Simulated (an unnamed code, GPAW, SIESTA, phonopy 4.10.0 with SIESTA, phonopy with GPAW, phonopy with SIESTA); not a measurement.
# YB6 (Pm-3m): modes at Γ in several programs, part 2 of 2

Wanted: relaxed cell and Γ modes of YB6 (Pm-3m), from more than one program.

GPAW 26.7.0; DFT LDA, scalar-relativistic, plane waves, GPAW PAW setups (first level; the others are named where they enter).

So far. Step 2 (A probe with smearing): No gap opens on this mesh, so smearing is kept; the start stands at -6.3 GPa. Step 5 (From forces to phonons, GPAW LDA (own cell)): The lowest optical mode at Γ lies at 111 cm⁻¹.

The database entry behind the starting cell differs from later determinations by our own check (about 0.3 % long, ideal inner coordinate), so it need not match the best structure at ambient conditions.

## Step 7: Forces on displaced atoms, SIESTA LDA DZP (own cell)

Contents of forces.py:

```python
import os
import numpy as np
from ase.io import read, write
from ase.units import Rydberg
from ase.calculators.siesta import Siesta
from ase.calculators.siesta.parameters import Species
from glob import glob

def calculator(label):
    return Siesta(label='siesta', directory=label, command='mpirun -n 4 siesta < PREFIX.fdf > PREFIX.out', xc='PW92', basis_set='DZP',
                  energy_shift=0.005 * Rydberg, mesh_cutoff=800 * Rydberg, spin='non-polarized', pseudo_path=os.path.abspath('pseudo'), symlink_pseudos=True,
                  species=[Species(symbol=e, basis_set='DZP', pseudopotential=e + '.psml') for e in ['Y', 'B']],
                  fdf_arguments={'kgrid.MonkhorstPack': ['10 0 0 0.0', '0 10 0 0.0', '0 0 10 0.0'], 'SCF.DM.Tolerance': 1e-6, 'MaxSCFIterations': 200, 'SCF.MustConverge': True,
                                 'ElectronicTemperature': '0.1 eV', 'SCF.Mixer.Weight': 0.2, 'SCF.Mixer.History': 8, 'Diag.ParallelOverK': True,
                                 'Grid.CellSampling': ['0.5 0.5 0.0', '0.5 0.0 0.5', '0.0 0.5 0.5']})

forces = []
for name in sorted(glob('POSCAR-*')):
    atoms = read(name, format='vasp')
    atoms.calc = calculator(name.replace('POSCAR', 'disp'))
    forces.append(atoms.get_forces())
    print(name, 'energy', round(atoms.get_potential_energy(), 6), 'eV  largest force', round(float(abs(forces[-1]).max()), 5), 'eV/A', flush=True)
np.save('forces.npy', np.array(forces))
```

Contents of POSCAR:

```
Y  B 
 1.0000000000000000
     4.0666174000000010    0.0000000000000000    0.0000000000000000
     0.0000000000000000    4.0666174000000010    0.0000000000000000
     0.0000000000000000    0.0000000000000000    4.0666174000000010
 Y   B  
   1   6
Direct
  0.0000000000000000  0.0000000000000000  0.0000000000000000
  0.1985663000000000  0.5000000000000000  0.5000000000000000
  0.5000000000000000  0.1985663000000000  0.5000000000000000
  0.8014337000000000  0.5000000000000000  0.5000000000000000
  0.5000000000000000  0.8014337000000000  0.5000000000000000
  0.5000000000000000  0.5000000000000000  0.1985663000000000
  0.5000000000000000  0.5000000000000000  0.8014337000000000
```

Contents of displace.py:

```python
import phonopy
from phonopy.interface.calculator import read_crystal_structure, write_supercells_with_displacements

cell, info = read_crystal_structure('POSCAR', interface_mode='vasp')
ph = phonopy.Phonopy(cell, supercell_matrix=[1, 1, 1], primitive_matrix='P')
ph.generate_displacements(distance=0.02)
write_supercells_with_displacements('vasp', ph.supercell, ph.supercells_with_displacements)
ph.save('phonopy_disp.yaml')
print(len(ph.supercells_with_displacements), 'displaced supercells of', len(ph.supercell), 'atoms')
```

Run with:

```
> python displace.py
> python forces.py
```

Numbers from this step:

| Property | Result |
| --- | --- |
| net force left over, by displaced cell | 3.00e-5, 1.00e-5, 0 eV/Å |

The largest force components lie between 0.0087 and 0.64 eV/Å.

## Step 8: From forces to phonons, SIESTA LDA DZP (own cell)

Contents of phonons.py:

```python
import numpy as np
import phonopy

ph = phonopy.load('phonopy_disp.yaml', produce_fc=False, is_nac=False)
f = np.load('forces.npy')
ph.forces = f - f.mean(axis=1, keepdims=True)
ph.produce_force_constants()
ph.symmetrize_force_constants()
ph.run_qpoints([[0, 0, 0]])
print('THz', np.round(ph.qpoints.frequencies[0], 3))
ph.set_irreps([0, 0, 0], degeneracy_tolerance=0.05)
ph.show_irreps()
```

Run with:

```
> python phonons.py
```

Worked out from the results:

- highest optical zone-centre mode (no LO-TO term): 1433 cm⁻¹
- lowest optical zone-centre mode: 54.93 cm⁻¹

No LO-TO term; unit eigenvectors of the mass-weighted matrix. Modes at Γ, with each element's share of the kinetic energy:

```
mode  frequency (cm⁻¹)  symmetry  Y %  B %
   1               0.0       T1u   58   42
   2               0.0       T1u   58   42
   3               0.0       T1u   58   42
   4              54.9       T1u   42   58
   5              54.9       T1u   42   58
   6              54.9       T1u   42   58
   7             513.9       T2u    0  100
   8             513.9       T2u    0  100
   9             513.9       T2u    0  100
  10             521.2       T1g    0  100
  11             521.2       T1g    0  100
  12             521.2       T1g    0  100
  13             739.9       T2g    0  100
  14             739.9       T2g    0  100
  15             739.9       T2g    0  100
  16             911.4       T1u    0  100
  17             911.4       T1u    0  100
  18             911.4       T1u    0  100
  19            1256.5        Eg    0  100
  20            1256.5        Eg    0  100
  21            1433.3       A1g    0  100
```

Displacements in mode 6 (54.9 cm⁻¹), the largest set to 1:
```
Y1  -0.07  0.18  0.71
B2   0.10 -0.24 -0.97
B3   0.09 -0.25 -0.97
B4   0.10 -0.24 -0.97
B5   0.09 -0.25 -0.97
B6   0.09 -0.24 -1.00
B7   0.09 -0.24 -1.00
```

Displacements in mode 20 (1256.5 cm⁻¹), the largest set to 1:
```
Y1   0.00  0.00  0.00
B2  -0.15  0.00  0.00
B3   0.00 -0.85  0.00
B4   0.15  0.00  0.00
B5   0.00  0.85  0.00
B6   0.00  0.00  1.00
B7   0.00  0.00 -1.00
```

The highest optical mode goes from 1396 cm⁻¹ in the first level to 1433 cm⁻¹, in a cell 2.1 % larger.

## Step 9: The two compared: GPAW LDA 600 (own cell) and SIESTA LDA DZP (own cell)

Both runs label their modes, so like is set beside like.

Numbers from this step:

* root-mean-square difference: 30.44 cm⁻¹
* largest difference: 55.9 cm⁻¹

The 12 of 18 modes that differ most. Frequencies side by side:

```
q (reciprocal lattice)  mode  GPAW LDA 600 (own cell) (cm⁻¹)  SIESTA LDA DZP (own cell) (cm⁻¹)
                 0 0 0     4                           110.8                              54.9
                 0 0 0     5                           110.8                              54.9
                 0 0 0     6                           110.8                              54.9
                 0 0 0     7                           533.9                             513.9
                 0 0 0     8                           533.9                             513.9
                 0 0 0     9                           533.9                             513.9
                 0 0 0    10                           555.9                             521.2
                 0 0 0    11                           555.9                             521.2
                 0 0 0    12                           555.9                             521.2
                 0 0 0    19                            1236                              1256
                 0 0 0    20                            1236                              1256
                 0 0 0    21                            1396                              1433
```

The largest difference on the solved modes is 55.9 cm⁻¹, 4.0 % of the first level's highest frequency, on a mode that goes from 111 to 55 cm⁻¹.

## Step 10: All levels side by side

Results are set side by side.

Optical modes at the zone centre, no LO-TO term. Levels:

```
                    level  volume (Å³/atom)  highest (cm⁻¹)  median (cm⁻¹)  lowest optical (cm⁻¹)  imaginary modes
  GPAW LDA 600 (own cell)             9.408            1396          648.3                  110.8                0
SIESTA LDA DZP (own cell)             9.607            1433          630.5                   54.9                0
```

The highest mode spans 1395.9 to 1433.3 cm⁻¹ over the rows.

## Step 11: Summary of results

- space group after relaxation: Pm-3m
- highest and lowest optical mode, GPAW LDA 600 (own cell): 1396 and 111 cm⁻¹
- highest and lowest optical mode, SIESTA LDA DZP (own cell): 1433 and 55 cm⁻¹
- highest optical zone-centre mode (no LO-TO term) (first level): 1396 cm⁻¹

With GPAW LDA the optical modes of YB6 at the zone centre run from 111 to 1396 cm⁻¹, so it is stable at Γ. Each in its own relaxed cell, SIESTA LDA DZP misses GPAW LDA 600 by 2.2 % of its highest frequency (root mean square). No row of the table has an imaginary mode at the zone centre; other wavevectors were not solved. These are harmonic frequencies at zero temperature: anharmonic shifts and linewidths and thermal expansion are left out. In a metal the frequencies hang on the k mesh and the smearing, most of all near Kohn anomalies. The runs are without spin polarisation, although the cell has an odd electron count or an open d or f shell, so a magnetic state was not tested. The electrons are smeared by 0.1 eV in the forces, which acts like an electron temperature; in a metal or semimetal, modes can move by several per cent with it and with the k mesh.

[Host names and launcher messages were left out of these logs when they were recorded.]

[Logs are printed without paths, hosts, clocks, repeated set-up lines and the standing remarks that a program may print on its own settings, such as how far it seeks lower states.]

[Hosts, paths, dates, database ids (printed as entryN), source tags and the programs' standing remarks are cut or masked in the printed files.]
